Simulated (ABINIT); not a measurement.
# SnS2 (Berndtite-2T): G0W0 in ABINIT against the bands in the screening

How does the gap of SnS2 (Berndtite-2T) converge in the bands in the screening?

Method: PBE and many-body steps on it, plane waves, in ABINIT 10.8.3.

Report form: the programs' logs are mostly left out.

The database entry behind the starting cell differs from later determinations by our own check (c about 0.5 % short), so it need not match the best structure at ambient conditions.

## 1. Set-up

Symmetry: P-3m1, No. 164, trigonal system. The conventional cell has a = 3.639 Å, b = 3.639 Å, c = 5.868 Å, α = 90.00°, β = 90.00°, γ = 120.00°. Nearest to Sn lie 6 S at 2.56 Å. Nearest to S lie 3 Sn at 2.56 Å. Farther neighbours and most contacts between anions are not listed.

The cell and positions come from the Crystallography Open Database and are kept as given unless a step says otherwise.

## 2. Screening, 3×3×2 mesh, 21 bands, screening to 163.3 eV

This step: ABINIT 10.8.3; RPA screening on PBE, plane waves, norm-conserving pseudopotentials.

The RPA dielectric matrix is built and inverted for each q.

The input, run.abi:

```
acell 3*1.0 Angstrom
rprim 
  3.639000000016 -0.000000000004 0.000000000000
  -1.819500000005 3.151466444388 0.000000000000
  0.000000000000 0.000000000000 5.868000000000
ntypat 2
znucl 50 16
natom 3
typat 1 2 2
xred 
  0.000000000000 0.000000000000 0.000000000000
  0.333333333333 0.666666666667 0.250000000000
  0.666666666667 0.333333333333 0.750000000000
pp_dirpath "pseudos"
pseudos "Sn.upf, S.upf"
ecut 32
ngkpt 3 3 2
nshiftk 1
shiftk 0 0 0
kptopt 1
chksymbreak 0
istwfk *1
occopt 1
irdwfk 1
optdriver 3
nband 21
ecuteps 6
inclvkb 2
awtr 1
symchi 1
indata_prefix "in"
outdata_prefix "out"
tmpdata_prefix "tmp"
```

Started as:

```bash
> OMP_NUM_THREADS=1 mpirun -n 8 abinit run.abi > log
```

It took 3.2 s on 8 MPI ranks of Intel Xeon Platinum 8488C (Sapphire Rapids), shared host; peak memory 1 GiB.

Numbers from this step:

```yaml
eps_infinity_with_local_fields_on_this_mesh_along_the_program_s_q_direction: 10.66
the_same_without_local_fields: 12.56
plasma_frequency: 23.08 eV
plane_waves_in_the_screening_matrix: 313
```

Local fields lower ε∞ by 15 %. On a Γ-centred mesh this coarse the value itself is usually too large, while a short band sum pulls it down.

## 3. 21 bands

This step: G0W0 on PBE, plane waves, norm-conserving pseudopotentials.

Changes to run.abi since step 2:

```diff
@@ -24,8 +24,17 @@
 irdwfk 1
-optdriver 3
-nband 21
+optdriver 4
+nband 122
+gwcalctyp 0
+ecutsigx 32
+symsigma 1
+nkptgw 2
+kptgw 
+  0.0000000000 0.0000000000 0.0000000000
+  0.3333333333 0.0000000000 0.5000000000
+bdgw 
+  11 15
+  12 15
 ecuteps 6
-inclvkb 2
-awtr 1
-symchi 1
+irdscr 1
+ppmodel 1
 indata_prefix "in"
```

Elapsed: 8.2 s, on 8 MPI ranks; peak memory 1.3 GiB.

This step gave:

```
G0W0 gap on the points computed              : 2.813 eV
starting gap on the mesh                     : 1.890 eV
k of the valence top                         : 0, 0, 0
k of the conduction bottom                   : 0.3333, 0, 0.5
Z at the valence top                         : 0.758
Z at the conduction bottom                   : 0.787
least direct G0W0 gap on the computed points : 2.901 eV
```

## 4. Screening, 3×3×2 mesh, 38 bands, screening to 163.3 eV

This step: RPA screening on PBE, plane waves, norm-conserving pseudopotentials.

Changes to run.abi since step 3:

```diff
@@ -24,17 +24,8 @@
 irdwfk 1
-optdriver 4
-nband 122
-gwcalctyp 0
-ecutsigx 32
-symsigma 1
-nkptgw 2
-kptgw 
-  0.0000000000 0.0000000000 0.0000000000
-  0.3333333333 0.0000000000 0.5000000000
-bdgw 
-  11 15
-  12 15
+optdriver 3
+nband 38
 ecuteps 6
-irdscr 1
-ppmodel 1
+inclvkb 2
+awtr 1
+symchi 1
 indata_prefix "in"
```

Elapsed: 4.9 s, on 8 MPI ranks; peak memory 1 GiB.

Numbers from this step:

```yaml
eps_infinity_with_local_fields_on_this_mesh_along_the_program_s_q_direction: 10.86
the_same_without_local_fields: 12.75
plasma_frequency: 23.08 eV
plane_waves_in_the_screening_matrix: 313
```

## 5. 38 bands

The self-energy is evaluated for the states that the input lists, and the levels follow from it, in one-shot runs by the linearised quasiparticle equation.

This step: G0W0 on PBE, plane waves, norm-conserving pseudopotentials.

Changes to run.abi since step 4:

```diff
@@ -24,8 +24,17 @@
 irdwfk 1
-optdriver 3
-nband 38
+optdriver 4
+nband 122
+gwcalctyp 0
+ecutsigx 32
+symsigma 1
+nkptgw 2
+kptgw 
+  0.0000000000 0.0000000000 0.0000000000
+  0.3333333333 0.0000000000 0.5000000000
+bdgw 
+  11 15
+  12 15
 ecuteps 6
-inclvkb 2
-awtr 1
-symchi 1
+irdscr 1
+ppmodel 1
 indata_prefix "in"
```

The job ended after 8 s (8 MPI ranks; peak memory 1.3 GiB; 62 s of CPU time).

This step gave:

```yaml
g0w0_gap_on_the_points_computed: 2.702 eV
starting_gap_on_the_mesh: 1.890 eV
k_of_the_valence_top: 0, 0, 0
k_of_the_conduction_bottom: 0.3333, 0, 0.5
z_at_the_valence_top: 0.767
z_at_the_conduction_bottom: 0.791
least_direct_g0w0_gap_on_the_computed_points: 2.754 eV
```

The gap on the mesh goes from 1.89 eV to 2.70 eV, a correction of +0.81 eV.

## 6. Screening, 3×3×2 mesh, 122 bands, screening to 163.3 eV

This step: RPA screening on PBE, plane waves, norm-conserving pseudopotentials.

Changes to run.abi since step 5:

```diff
@@ -24,17 +24,8 @@
 irdwfk 1
-optdriver 4
+optdriver 3
 nband 122
-gwcalctyp 0
-ecutsigx 32
-symsigma 1
-nkptgw 2
-kptgw 
-  0.0000000000 0.0000000000 0.0000000000
-  0.3333333333 0.0000000000 0.5000000000
-bdgw 
-  11 15
-  12 15
 ecuteps 6
-irdscr 1
-ppmodel 1
+inclvkb 2
+awtr 1
+symchi 1
 indata_prefix "in"
```

It took 19 s on 8 MPI ranks; peak memory 1.3 GiB; 2.5 min of CPU time.

Numbers from this step:

```
ε∞ with local fields, on this mesh, along the program's q direction : 10.99
the same without local fields                                       : 12.80
plasma frequency                                                    : 23.08 eV
plane waves in the screening matrix                                 : 313
```

## 7. 122 bands

This step: G0W0 on PBE, plane waves, norm-conserving pseudopotentials.

Changes to run.abi since step 6:

```diff
@@ -24,8 +24,17 @@
 irdwfk 1
-optdriver 3
+optdriver 4
 nband 122
+gwcalctyp 0
+ecutsigx 32
+symsigma 1
+nkptgw 2
+kptgw 
+  0.0000000000 0.0000000000 0.0000000000
+  0.3333333333 0.0000000000 0.5000000000
+bdgw 
+  11 15
+  12 15
 ecuteps 6
-inclvkb 2
-awtr 1
-symchi 1
+irdscr 1
+ppmodel 1
 indata_prefix "in"
```

It took 12 s on 8 MPI ranks; peak memory 1.3 GiB; 90 s of CPU time.

This step gave:

```
G0W0 gap on the points computed              : 2.633 eV
starting gap on the mesh                     : 1.890 eV
k of the valence top                         : 0, 0, 0
k of the conduction bottom                   : 0.3333, 0, 0.5
least direct G0W0 gap on the computed points : 2.705 eV
```

Against the run before, the gap moves by −0.069 eV.

## 8. Screening, 3×3×2 mesh, 266 bands, screening to 163.3 eV

This step: RPA screening on PBE, plane waves, norm-conserving pseudopotentials.

Changes to run.abi since step 7:

```diff
@@ -24,17 +24,8 @@
 irdwfk 1
-optdriver 4
-nband 122
-gwcalctyp 0
-ecutsigx 32
-symsigma 1
-nkptgw 2
-kptgw 
-  0.0000000000 0.0000000000 0.0000000000
-  0.3333333333 0.0000000000 0.5000000000
-bdgw 
-  11 15
-  12 15
+optdriver 3
+nband 266
 ecuteps 6
-irdscr 1
-ppmodel 1
+inclvkb 2
+awtr 1
+symchi 1
 indata_prefix "in"
```

Run time: 23 s. Hardware: 8 MPI ranks; peak memory 1.7 GiB.

Numbers from this step:

```yaml
eps_infinity_with_local_fields_on_this_mesh_along_the_program_s_q_direction: 11.01
the_same_without_local_fields: 12.81
plasma_frequency: 23.08 eV
plane_waves_in_the_screening_matrix: 313
```

## 9. 266 bands

This step: G0W0 on PBE, plane waves, norm-conserving pseudopotentials.

Changes to run.abi since step 8:

```diff
@@ -24,8 +24,17 @@
 irdwfk 1
-optdriver 3
-nband 266
+optdriver 4
+nband 122
+gwcalctyp 0
+ecutsigx 32
+symsigma 1
+nkptgw 2
+kptgw 
+  0.0000000000 0.0000000000 0.0000000000
+  0.3333333333 0.0000000000 0.5000000000
+bdgw 
+  11 15
+  12 15
 ecuteps 6
-inclvkb 2
-awtr 1
-symchi 1
+irdscr 1
+ppmodel 1
 indata_prefix "in"
```

Elapsed: 8 s, on 8 MPI ranks; peak memory 1.3 GiB; 62 s of CPU time.

This step gave:

```
G0W0 gap on the points computed              : 2.64 eV
starting gap on the mesh                     : 1.890 eV
k of the valence top                         : 0, 0, 0
k of the conduction bottom                   : 0.3333, 0, 0.5
least direct G0W0 gap on the computed points : 2.721 eV
```

Against the run before, the gap moves by +0.007 eV.

## 10. Side by side

Times are wall times on 8 MPI ranks of Intel Xeon Platinum 8488C (Sapphire Rapids), shared host, good to a factor of about two. A run's time includes the screening step that it read.

| run | mesh | bands | screening cutoff (eV) | DFT gap (eV) | gap on the mesh (eV) | direct (eV) | ε∞ used | time |
| --- | --- | --- | --- | --- | --- | --- | --- | --- |
| 21 bands | 3×3×2 | 122 | 163.3 | 1.890 | 2.813 | 2.901 | 10.66 | 11 s |
| 38 bands | 3×3×2 | 122 | 163.3 | 1.890 | 2.702 | 2.754 | 10.86 | 13 s |
| 122 bands | 3×3×2 | 122 | 163.3 | 1.890 | 2.633 | 2.705 | 10.99 | 30 s |
| 266 bands | 3×3×2 | 122 | 163.3 | 1.890 | 2.640 | 2.721 | 11.01 | 31 s |

## 11. Outcome

- 21 bands: 2.813 eV
- 38 bands: 2.702 eV
- 122 bands: 2.633 eV
- 266 bands: 2.640 eV
- known limits: not at the basis limit; exchange with frozen shells missing; no spin-orbit coupling; coarse k mesh

**Reading.** The setting moved: bands in the screening. From 21 bands to 266 bands the gap moves by −0.17 eV, for 2.7 times the time. It holds to 0.03 eV from 122 bands on. Bands and screening cutoff are coupled, so a series along one setting does not show full convergence. Bands and cutoff are finite, so the gap is not at the basis limit. The miss can reach some tenths of an eV and take either sign; the mesh is an error of its own. In the G0W0 runs levels were corrected at 2 k points alone, so a gap called «on the mesh» is the least over those, and an edge elsewhere would be missed. The 3×3×2 mesh is coarse for this cell, which bears on the long-range parts of exchange and screening. The norm-conserving file of at least one element keeps a d shell over frozen s and p shells of the same row. Exchange with those shells is missing from the self-energy, an error of 0.3 to 0.9 eV in cases checked, whose sign depends on which edge lies on those atoms. The many-body steps are scalar-relativistic: spin-orbit coupling is not in them.

[Paths, hosts, dates, memory and timing lines, banners, echoed tables and standing remarks are left out of the program output.]

[Logs are printed without paths, hosts, clocks, repeated set-up lines and the standing remarks that a program may print on its own settings, such as how far it seeks lower states.]

[Runs of the session that timed out or met a known fault of the program may be left out.]

[Hosts, paths, dates, database ids (printed as entryN), source tags and the programs' standing remarks are cut or masked in the printed files.]

[G0W0 gaps are taken among the corrected bands and points alone; a level outside them can change the order at an edge.]

[Where the unnamed code stands beside ABINIT at settings called matched, ABINIT's density can come from a denser mesh and the files from another edition; pairs whose starting gaps differed by over 0.03 eV were left out, so agreement reads better than it is.]
